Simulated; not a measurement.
# ThTi2O6 (C2/m) (72 atoms): geometry optimisation, part 2 of 2

Wanted: the relaxed structure of ThTi2O6 (C2/m) (72 atoms) and its electronic structure.

Kohn-Sham DFT, PBE, norm-conserving pseudopotentials, plane waves.

The cell: 8 Th, 16 Ti and 48 O. Only the Γ point is sampled, in a cell whose shortest periodic width is 8 Å. Spin–orbit coupling is left out.

So far. Step 3 (Relaxation): The relaxation changed the energy by -53.1 meV/atom, and atoms moved by 0.099 Å r.m.s., 0.21 Å at most.

## Step 4: Local order after relaxation

Bonds before and after, by the cutoffs listed below:

| pair | bonds before | bonds after | mean before (Å) | mean after (Å) | spread before (Å) | spread after (Å) |
| --- | --- | --- | --- | --- | --- | --- |
| O-Ti | 96 | 96 | 1.965 | 1.977 | 0.128 | 0.095 |
| O-Th | 64 | 64 | 2.506 | 2.451 | 0.265 | 0.213 |

Density 6.08 g/cm³, 12.86 Å³ an atom.

Pair distribution functions g(r), in bins of 0.2 Å:

| r (Å) | total | O-O | O-Ti | O-Th | Ti-Ti | Ti-Th | Th-Th |
| --- | --- | --- | --- | --- | --- | --- | --- |
| 1.80 | 1.29 | 0.00 | 4.37 | 0.00 | 0.00 | 0.00 | 0.00 |
| 2.00 | 1.70 | 0.00 | 5.72 | 0.00 | 0.00 | 0.00 | 0.00 |
| 2.20 | 0.51 | 0.00 | 1.70 | 0.00 | 0.00 | 0.00 | 0.00 |
| 2.40 | 1.45 | 0.42 | 0.00 | 8.50 | 0.00 | 0.00 | 0.00 |
| 2.60 | 1.48 | 3.33 | 0.00 | 0.00 | 0.00 | 0.00 | 0.00 |
| 2.80 | 0.58 | 0.67 | 0.00 | 1.93 | 0.00 | 0.00 | 0.00 |
| 3.00 | 1.14 | 2.28 | 0.00 | 0.00 | 2.52 | 0.00 | 0.00 |
| 3.20 | 0.89 | 1.49 | 0.00 | 0.00 | 4.57 | 0.00 | 0.00 |
| 3.40 | 0.59 | 1.32 | 0.00 | 0.00 | 0.00 | 0.00 | 0.00 |
| 3.60 | 0.69 | 0.00 | 1.14 | 0.00 | 0.00 | 7.20 | 0.00 |
| 3.80 | 1.32 | 1.39 | 0.00 | 1.07 | 3.15 | 6.29 | 6.30 |
| 4.00 | 1.22 | 0.83 | 2.90 | 0.00 | 0.00 | 0.00 | 0.00 |
| 4.20 | 0.77 | 0.00 | 1.70 | 1.76 | 0.00 | 0.00 | 0.00 |
| 4.40 | 1.29 | 0.78 | 2.43 | 1.53 | 0.00 | 0.00 | 0.00 |
| 4.60 | 0.92 | 1.32 | 0.36 | 1.50 | 0.00 | 0.00 | 0.00 |
| 4.80 | 1.40 | 0.46 | 1.99 | 3.41 | 1.94 | 0.00 | 0.00 |
| 5.00 | 0.64 | 1.02 | 0.62 | 0.00 | 0.00 | 0.00 | 0.00 |
| 5.20 | 1.23 | 2.03 | 0.29 | 0.00 | 3.31 | 0.00 | 6.60 |
| 5.40 | 1.62 | 1.90 | 0.26 | 2.11 | 1.62 | 6.27 | 0.00 |
| 5.60 | 0.18 | 0.24 | 0.00 | 0.51 | 0.00 | 0.00 | 0.00 |
| 5.80 | 0.74 | 0.46 | 1.37 | 0.89 | 0.00 | 0.00 | 0.00 |
| 6.00 | 1.11 | 1.44 | 0.86 | 1.25 | 0.62 | 0.00 | 0.00 |
| 6.20 | 0.98 | 0.86 | 1.01 | 0.80 | 1.17 | 2.38 | 0.00 |
| 6.40 | 0.86 | 0.95 | 1.12 | 0.00 | 0.00 | 2.19 | 0.00 |
| 6.60 | 1.04 | 1.28 | 1.05 | 0.00 | 2.10 | 0.00 | 4.20 |
| 6.80 | 1.04 | 0.77 | 1.00 | 2.01 | 0.00 | 2.04 | 0.00 |
| 7.00 | 1.19 | 0.95 | 1.73 | 1.24 | 0.94 | 0.00 | 1.86 |
| 7.20 | 0.99 | 0.19 | 1.77 | 1.79 | 1.34 | 0.90 | 0.00 |

Bonds by pair of elements; cutoffs follow the first minimum of g(r), held within bounds set by covalent radii, and pairs that aren't listed don't count as bonded:

```
pair A-B  cutoff (Å)  bonds  mean length (Å)  spread (Å)  shortest (Å)  B about A  A about B
    O-Ti        2.64     96             1.98       0.095          1.85          2          6
    O-Th        3.18     64             2.45       0.213          2.31       1.33          8
```

How many atoms have how many bonded neighbours:

| element | mean | 3 | 4 | 6 | 8 |
| --- | --- | --- | --- | --- | --- |
| O | 3.33 | 32 | 16 | 0 | 0 |
| Th | 8 | 0 | 0 | 0 | 8 |
| Ti | 6 | 0 | 0 | 16 | 0 |

Bond angles, per cent of each kind in bins of 5°:

```
angle (°)  O-Ti-O  O-Th-O  Th-O-Ti  Ti-O-Ti  Th-O-Th
    60–65     0.0    21.4      0.0      0.0      0.0
    65–70     0.0     0.0      0.0      0.0      0.0
    70–75     0.0     7.1      0.0      0.0      0.0
    75–80    26.7     0.0      0.0      0.0      0.0
    80–85     0.0     0.0      0.0      0.0      0.0
    85–90    13.3    14.3      0.0      0.0      0.0
    90–95    13.3    14.3      0.0      0.0      0.0
   95–100     6.7     0.0     42.9      0.0      0.0
  100–105    13.3     0.0      0.0     75.0      0.0
  105–110     6.7     7.1      0.0      0.0    100.0
  110–115     0.0     0.0      0.0      0.0      0.0
  115–120     0.0    21.4     42.9      0.0      0.0
  120–125     0.0     0.0      0.0      0.0      0.0
  125–130     0.0     0.0      0.0      0.0      0.0
  130–135     0.0     0.0      0.0      0.0      0.0
  135–140     0.0     0.0     14.3      0.0      0.0
  140–145     0.0     0.0      0.0      0.0      0.0
  145–150     0.0     0.0      0.0      0.0      0.0
  150–155     6.7     0.0      0.0     25.0      0.0
  155–160     6.7     0.0      0.0      0.0      0.0
  160–165     0.0     0.0      0.0      0.0      0.0
  165–170     0.0     0.0      0.0      0.0      0.0
  170–175     6.7     0.0      0.0      0.0      0.0
  175–180     0.0    14.3      0.0      0.0      0.0
```

Bond angles (no mean is given where the spread exceeds 20°):

```
  angle  count  mean (°)  spread (°)
 O-Ti-O    240         -           -
 O-Th-O    224         -           -
Th-O-Ti    112       111        14.8
Ti-O-Ti     64         -           -
Th-O-Th     16       110           0
```

Bond length by coordination (bonds to H left out):

| element | coordination | atoms | mean bond length (Å) |
| --- | --- | --- | --- |
| O | 3 | 32 | 2.13 |
| O | 4 | 16 | 2.22 |

For some of the pairs, g(r) has its first main peak near 2.64 Å (O-O), 1.97 Å (O-Ti), 2.33 Å (O-Th), 3.12 Å (Ti-Ti), 3.58 Å (Ti-Th) and 3.83 Å (Th-Th). Counting bonds as in the table, 67 % of O atoms have 3, all Th atoms have 8 and all Ti atoms have 6 bonded neighbours.

## Step 5: Single point at the relaxed geometry

One more single point at the end of the walk gives the fuller output and checks the residual forces.

input.yaml

```yaml
crystal:
  lattice:
    - [9.822, 0.0, 0.0]
    - [0.0, 7.648, 0.0]
    - [-6.78784, 0.0, 12.32665]
  atoms:
    - { symbol: Th, position: [0.99975, 0.99998, 0.99997] }
    - { symbol: Th, position: [0.49991, 0.24997, 4.0e-05] }
    - { symbol: Ti, position: [0.82303, 0.99992, 0.19526] }
    - { symbol: Ti, position: [0.17673, 2.0e-05, 0.30482] }
    [... 62 atom lines left out ...]
    - { symbol: O, position: [0.47789, 0.75004, 0.65611] }
    - { symbol: O, position: [0.52191, 0.74987, 0.84399] }
    - { symbol: O, position: [0.65633, 0.50001, 0.55326] }
    - { symbol: O, position: [0.3434, 0.49992, 0.9468] }
    - { symbol: O, position: [0.15637, 0.75006, 0.55329] }
    - { symbol: O, position: [0.84351, 0.74986, 0.94677] }
kpoints:
  mp_grid: { grid: [1, 1, 1] }
hamiltonian:
  xc: pbe
  pseudopotentials: { kind: nc, accuracy: standard }
scf:
  occupations: { method: fixed }
output:
  forces: true
  stress: true
  populations: true
  dos:
    method: { smearing: { sigma: 0.1 } }
    de: 0.1
    projected: { site_lists: { O: [O], Th: [Th], Ti: [Ti] } }
  eigenvalues: true
  write_density: true
  write_potential: true
  volumetric_format: npy
```

On the command line:

```
$ dft run input.yaml --threads 8 --pin off --max-ram 15872MiB --backend cpu --events-out ev --progress --plain --runs-dir out
```

Numbers of over 12 decimals in the logs are rounded to 6 here.

Output:

```text
Th: projections on atomic orbitals take those of the free atom [Xe 4f14] 5d10 5f0 6s2 6p6 6d2 7s2, of charge +0.00 (hamiltonian.pseudopotentials.projection_atoms)
[...]
Crystal: 72 atoms, lattice volume = 925.961 Å³
Basis set: ecut = 1142.878222 eV, 81139 PW (Γ), exchange–correlation on 240×180×320 points (8 copies of the dense FFT grid, shifted against one another)
Bands: 400, of which v1, the nominal top of the filled ones, is band 328 counted from 1 (327 counted from 0)
Symmetry: 1 space group operations
[...]
k-points: 1
[...]
SCF iter   1: F=—  HF=-85378.663566 eV  |F-HF|=—  |Δ(HF+E_count)|=         —  Δρ=9.85e-2  dr2=1.87e2  ethr=3.10e-3  ⟨swp⟩=5.0  Hψ=1485  notcnv=0  defer=52
[...]
SCF iter  14: F=-85342.068422 eV  HF=-85342.068422 eV  |F-HF|=1.56e-8  |Δ(HF+E_count)|=   7.27e-8  Δρ=1.69e-6  dr2=2.97e-8  ethr=1.52e-11  ⟨swp⟩=53.0  Hψ=6414  notcnv=0
SCF 1 converged in 14 iterations: F = -85342.068422 eV  dr2 = 2.97e-8
SCF converged after 14 iterations
Free energy (F): -85342.068422 eV
[...]
Internal energy: -85342.068422 eV  (E = F + TS)
E sigma→0 (E₀):  -85342.068422 eV
Fermi energy:    9.297983 eV
[...]
--- Forces (eV/Å), atoms counted from 1 ---
  atom   1  Th     0.00128072    -0.00045944     0.00074805
  atom   2  Th    -0.00062093    -0.00152015     0.00244713
  atom   3  Ti    -0.00421766     0.00142236    -0.00085139
  atom   4  Ti     0.00304163    -0.00208758    -0.00282193
  atom   5  Ti     0.00029862     0.00078861    -0.00220619
  atom   6  Ti     0.00413690    -0.00102860    -0.00080330
  atom   7  O      0.00125032     0.00011464    -0.00117290
  atom   8  O     -0.00047136    -0.00026538     0.00232619
  atom   9  O     -0.00043657     0.00019641    -0.00081582
  atom  10  O      0.00018925     0.00023966     0.00141610
  atom  11  O      0.00220702    -0.00030952    -0.00167552
  atom  12  O     -0.00209320     0.00009265     0.00179574
  atom  13  O     -0.00021477    -0.00014171     0.00017557
  atom  14  O     -0.00305265    -0.00065264     0.00130885
[...]
atom  71  O     -0.00087672    -0.00058777    -0.00006083
  atom  72  O     -0.00178721     0.00051311    -0.00190776
  max |Σ_I F_I| component: 4.32e-5 eV/Å
--- Stress (GPa, compression-positive) ---
        4.276365       0.000020      -0.551215
        0.000020       0.631902       0.000100
       -0.551215       0.000100       2.346080
  P = ⅓ Tr σ = 2.4181 GPa (24.181 kbar)
--- Band table (eV) ---
[...]
--- Löwdin populations: 72 sites ---
  site symbol       q [e]
     0     Th     20.7975
     1     Th     20.7975
     2     Ti     10.6378
[...]
71      O      6.5631
  spilling = 0.002452 (of n_electrons = 656.000000)
```

Elapsed: 42 s, on 8 threads of AMD EPYC 7B13 (Zen 3), shared host; peak memory 4.4 GiB.

Read from the output:

```
free energy                                      : -85342.0684 eV
free energy per atom                             : -1185.3065 eV/atom
SCF cycles                                       : 14
pressure                                         : 2.418 GPa
r.m.s. force component                           : 0.00138 eV/Å
longest force                                    : 0.00464 eV/Å
Fermi energy                                     : 9.298 eV
gap (highest filled to lowest empty level) : 3.134 eV
spilling of the projection                       : 0.002452
```

Löwdin charges by element and coordination (they lack the spilled electrons, 0.022 e an atom on average):

```csv
element,coordination,atoms,mean charge (e),spread,least,most
O,all,48,-0.621,0.0528,-0.691,-0.563
O,3,32,-0.586,0.0229,-0.609,-0.563
O,4,16,-0.691,1.0e-4,-0.691,-0.691
Th,all,8,1.20,0,1.20,1.20
Ti,all,16,1.36,0,1.36,1.36
```

Density of states as counts of states in windows of 1 eV (from the Fermi level), total and the larger projections:

| from (eV) | to (eV) | total | O p | Ti d | Th p |
| --- | --- | --- | --- | --- | --- |
| -14 | -13 | 9.5 | 0.7 | 0.2 | 6.2 |
| -13 | -12 | 17.8 | 0.7 | 0.3 | 11.2 |
| -12 | -11 | 4.6 | 0.3 | 0.1 | 2.5 |
| -11 | -5 | 0.0 | 0.0 | 0.0 | 0.0 |
| -5 | -4 | 11.5 | 8.3 | 1.8 | 0.0 |
| -4 | -3 | 74.0 | 53.2 | 12.7 | 0.2 |
| -3 | -2 | 50.6 | 36.9 | 8.4 | 0.8 |
| -2 | -1 | 72.4 | 59.8 | 6.3 | 0.8 |
| -1 | 0 | 76.5 | 68.0 | 2.7 | 1.3 |
| 0 | 1 | 3.0 | 2.6 | 0.0 | 0.1 |
| 1 | 3 | 0.0 | 0.0 | 0.0 | 0.0 |
| 3 | 4 | 40.8 | 4.0 | 34.4 | 0.0 |
| 4 | 5 | 55.2 | 9.3 | 41.2 | 0.0 |

With fixed occupations the program's Fermi level is the highest filled level; weight inside the gap is the broadening of levels at its edges.

Between -26 and -14 eV lie 112 more states.

The stored curve holds about 432 of the 656 electrons; the rest, give or take the few that broadening carries across the Fermi level, lie in deeper levels below its range.

The levels nearest the highest filled one (over half full), pooled over k-points and spins:

```
level less the highest filled one (eV)  occupation
                                -0.264           2
                                -0.155           2
                                -0.099           2
                               -0.0549           2
                               -0.0548           2
                                     0           2
                                  3.13           0
                                  3.23           0
                                  3.34           0
                                  3.38           0
                                  3.44           0
                                  3.51           0
```

Valence density in the ac plane at fractional y = 0.000, with atoms of Th and Ti and O within 0.2 Å of it. It is the smooth field of the valence electrons, not physical close to the nuclei.

Ten even steps from '0' (0.0 e/Å³) to '9' (8.2 e/Å³), each cell a mean:
```
7510000014530000000000000288
1000000146410000000000000122
2320000111000000000000000000
6631255200000000000022100003
4214877100000000001566200013
0014641011000000001441001000
1100001464100000000001578200
5200013641000000000004975124
4100001100000000000002310155
0000000000000000002320000011
5531000000000000145620000002
4951000000000000133100000148
7510000014530000000000000288
1000000146410000000000000122
2320000111000000000000000000
6631255200000000000022100003
4214877100000000001556200013
0014641011000000001441001000
1100001464100000000001578200
5200014641000000000004975125
4100001100000000000002310155
0000000000000000002320000011
5531000000000000146620000002
4951000000000000133100000148
```
Columns run along a (9.8 Å), rows up along c (14.1 Å). Atoms in or near the plane, at fractional coordinates: Th at (0.00, 0.00), Ti at (0.82, 0.20), Ti at (0.18, 0.30), O at (0.28, 0.20), O at (0.72, 0.30), O at (0.98, 0.16), O at (0.02, 0.34), O at (0.66, 0.05), O at (0.34, 0.45), Th at (0.00, 0.50), Ti at (0.82, 0.70), Ti at (0.18, 0.80), O at (0.28, 0.70), O at (0.72, 0.80) and more.

Electrostatic potential energy in the ac plane at fractional y = 0.000, with atoms of Th and Ti and O within 0.2 Å of it. With pseudopotentials it is smooth inside the atoms' cores, unlike the true potential.

Ten even steps from '_' (-106 eV) to '@' (16 eV), each cell a mean:
```
--==##@@@@@@@@@@@@**++##@@@@@@@@@@@@@@@@@@@@@@@@%%++..--
##%%@@@@@@@@@@@@**--++%%@@@@@@@@@@@@@@@@@@@@@@@@%%##****
%%##%%@@@@@@%%%%%%%%@@@@@@@@@@@@@@@@@@@@@@@@@@@@@@@@@@%%
----##%%**====##%%@@@@@@@@@@@@@@@@@@@@@@%%%%@@@@@@@@@@##
**%%%%++____::##@@@@@@@@@@@@@@@@@@@@@@**--++%%@@@@@@@@##
@@@@%%++--++##@@@@@@@@@@@@@@@@@@@@@@%%****%%@@%%##%%@@@@
@@@@@@%%%%@@%%**==##@@@@@@@@@@@@@@@@@@@@@@%%==..::**%%@@
++%%@@@@@@@@##==++%%@@@@@@@@@@@@@@@@@@@@%%==____==##%%++
**@@@@@@@@@@@@@@@@@@@@@@@@@@@@@@@@@@@@@@%%##**##%%%%++--
%%%%%%%%@@@@@@@@@@@@@@@@@@@@@@@@@@@@%%##%%@@@@@@@@@@%%%%
--::++##%%@@@@@@@@@@@@@@@@@@@@@@@@**--==%%@@@@@@@@@@%%**
%%..==##@@@@@@@@@@@@@@@@@@@@@@@@@@####@@@@@@@@@@@@##==--
==--##@@@@@@@@@@@@**++##@@@@@@@@@@@@@@@@@@@@@@@@%%++..--
##%%@@@@@@@@@@@@**--++%%@@@@@@@@@@@@@@@@@@@@@@@@%%##++++
%%##%%@@@@@@%%%%%%%%@@@@@@@@@@@@@@@@@@@@@@@@@@@@@@@@@@@@
----##%%**====##%%@@@@@@@@@@@@@@@@@@@@@@%%%%@@@@@@@@@@##
**%%%%++____::##@@@@@@@@@@@@@@@@@@@@@@**--++%%@@@@@@@@##
@@@@%%++--++##@@@@@@@@@@@@@@@@@@@@@@%%****%%@@%%##%%@@@@
@@@@@@%%%%@@%%**==##@@@@@@@@@@@@@@@@@@@@@@%%==..::**%%@@
++%%@@@@@@@@##==++%%@@@@@@@@@@@@@@@@@@@@%%==____==##%%++
**@@@@@@@@@@@@@@@@@@@@@@@@@@@@@@@@@@@@@@%%##**##%%%%++--
@@%%%%%%@@@@@@@@@@@@@@@@@@@@@@@@@@@@%%##%%@@@@@@@@@@%%%%
----++##%%@@@@@@@@@@@@@@@@@@@@@@@@**::==%%@@@@@@@@@@%%**
##..--##@@@@@@@@@@@@@@@@@@@@@@@@@@####@@@@@@@@@@@@##==--
```
Columns run along a (9.8 Å; values clipped at the 3rd and 97th percentile), rows up along c (14.1 Å). Atoms in or near the plane, at fractional coordinates: Th at (0.00, 0.00), Ti at (0.82, 0.20), Ti at (0.18, 0.30), O at (0.28, 0.20), O at (0.72, 0.30), O at (0.98, 0.16), O at (0.02, 0.34), O at (0.66, 0.05), O at (0.34, 0.45), Th at (0.00, 0.50), Ti at (0.82, 0.70), Ti at (0.18, 0.80), O at (0.28, 0.70), O at (0.72, 0.80) and more.

Mean Löwdin charges: O -0.62, Th +1.20, Ti +1.36 e. The largest share in the top eV of filled states is O p (89 % of the projected weight), and in the lowest eV of empty states Ti d (83 % of the projected weight).

The surroundings of Th55, one of the 8 Th atoms, nearest first, numbered as they follow in the input and with coordinates relative to it.

```
atom      x      y      z  distance (Å)  bonds  Löwdin charge (e)
Th55   0.00   0.00   0.00          0.00      8               1.20
 O65  -1.28   0.00   1.92          2.31      3              -0.61
 O48   1.27   0.00  -1.92          2.31      3              -0.61
 O71   1.17   1.91   0.66          2.34      3              -0.56
 O54  -1.18   1.91  -0.66          2.34      3              -0.56
 O35   1.17  -1.91   0.66          2.34      3              -0.56
 O18  -1.18  -1.91  -0.66          2.34      3              -0.56
 O63   1.35   0.00   2.47          2.82      4              -0.69
 O46  -1.36   0.00  -2.47          2.82      4              -0.69
Ti23   1.85  -1.91   2.41          3.59      6               1.36
Ti59   1.85   1.91   2.41          3.59      6               1.36
Ti42  -1.85   1.91  -2.41          3.59      6               1.36
 Ti6  -1.85  -1.91  -2.41          3.59      6               1.36
```

The column of bonds counts only the pairs O-Ti within 2.64 Å, O-Th within 3.18 Å; other neighbours, such as metal atoms beside each other in a compound, aren't counted, and periodic images can show an atom twice.

## Step 6: Outcome

* energy change in the relaxation: -53.14 meV/atom
* r.m.s. displacement: 0.099 Å
* largest displacement: 0.21 Å
* free energy per atom: -1185.3065 eV/atom
* density: 6.08 g/cm³
* pressure: 2.418 GPa
* r.m.s. force component: 0.00138 eV/Å
* gap (highest filled to lowest empty level): 3.134 eV
* wall time of the 3 DFT runs: 3.2 min

Relaxation lowers the energy by 53.1 meV/atom and moves atoms by 0.099 Å r.m.s.; the r.m.s. force component goes from 0.86 to 0.0014 eV/Å. By the final cutoffs no bond was broken or made. From the first step to the last the energy fell by 3.826 eV, and the largest move was 0.21 Å (O64). The O-Th bonds change most in mean length: from 2.506 Å (spread 0.265) to 2.451 Å (spread 0.213). Counting bonds as in the table, 67 % of O atoms have 3, all Th atoms have 8 and all Ti atoms have 6 bonded neighbours. The highest filled and lowest empty levels differ by 3.13 eV at Γ alone; the mesh holds the band edges only if they fold onto it, so the gap at this level can be narrower or closed.

**Limits.** The stress is far from hydrostatic: its diagonal is 4.3, 0.6, 2.3 GPa, compression counted positive. The pressure of 2.4 GPa shows the cell to be compressed for this functional.

[Logs are printed without paths, hosts, clocks, repeated set-up lines and the standing remarks that a program may print on its own settings, such as how far it seeks lower states.]

[Hosts, paths, dates, database ids (printed as entryN), source tags and the programs' standing remarks are cut or masked in the printed files.]
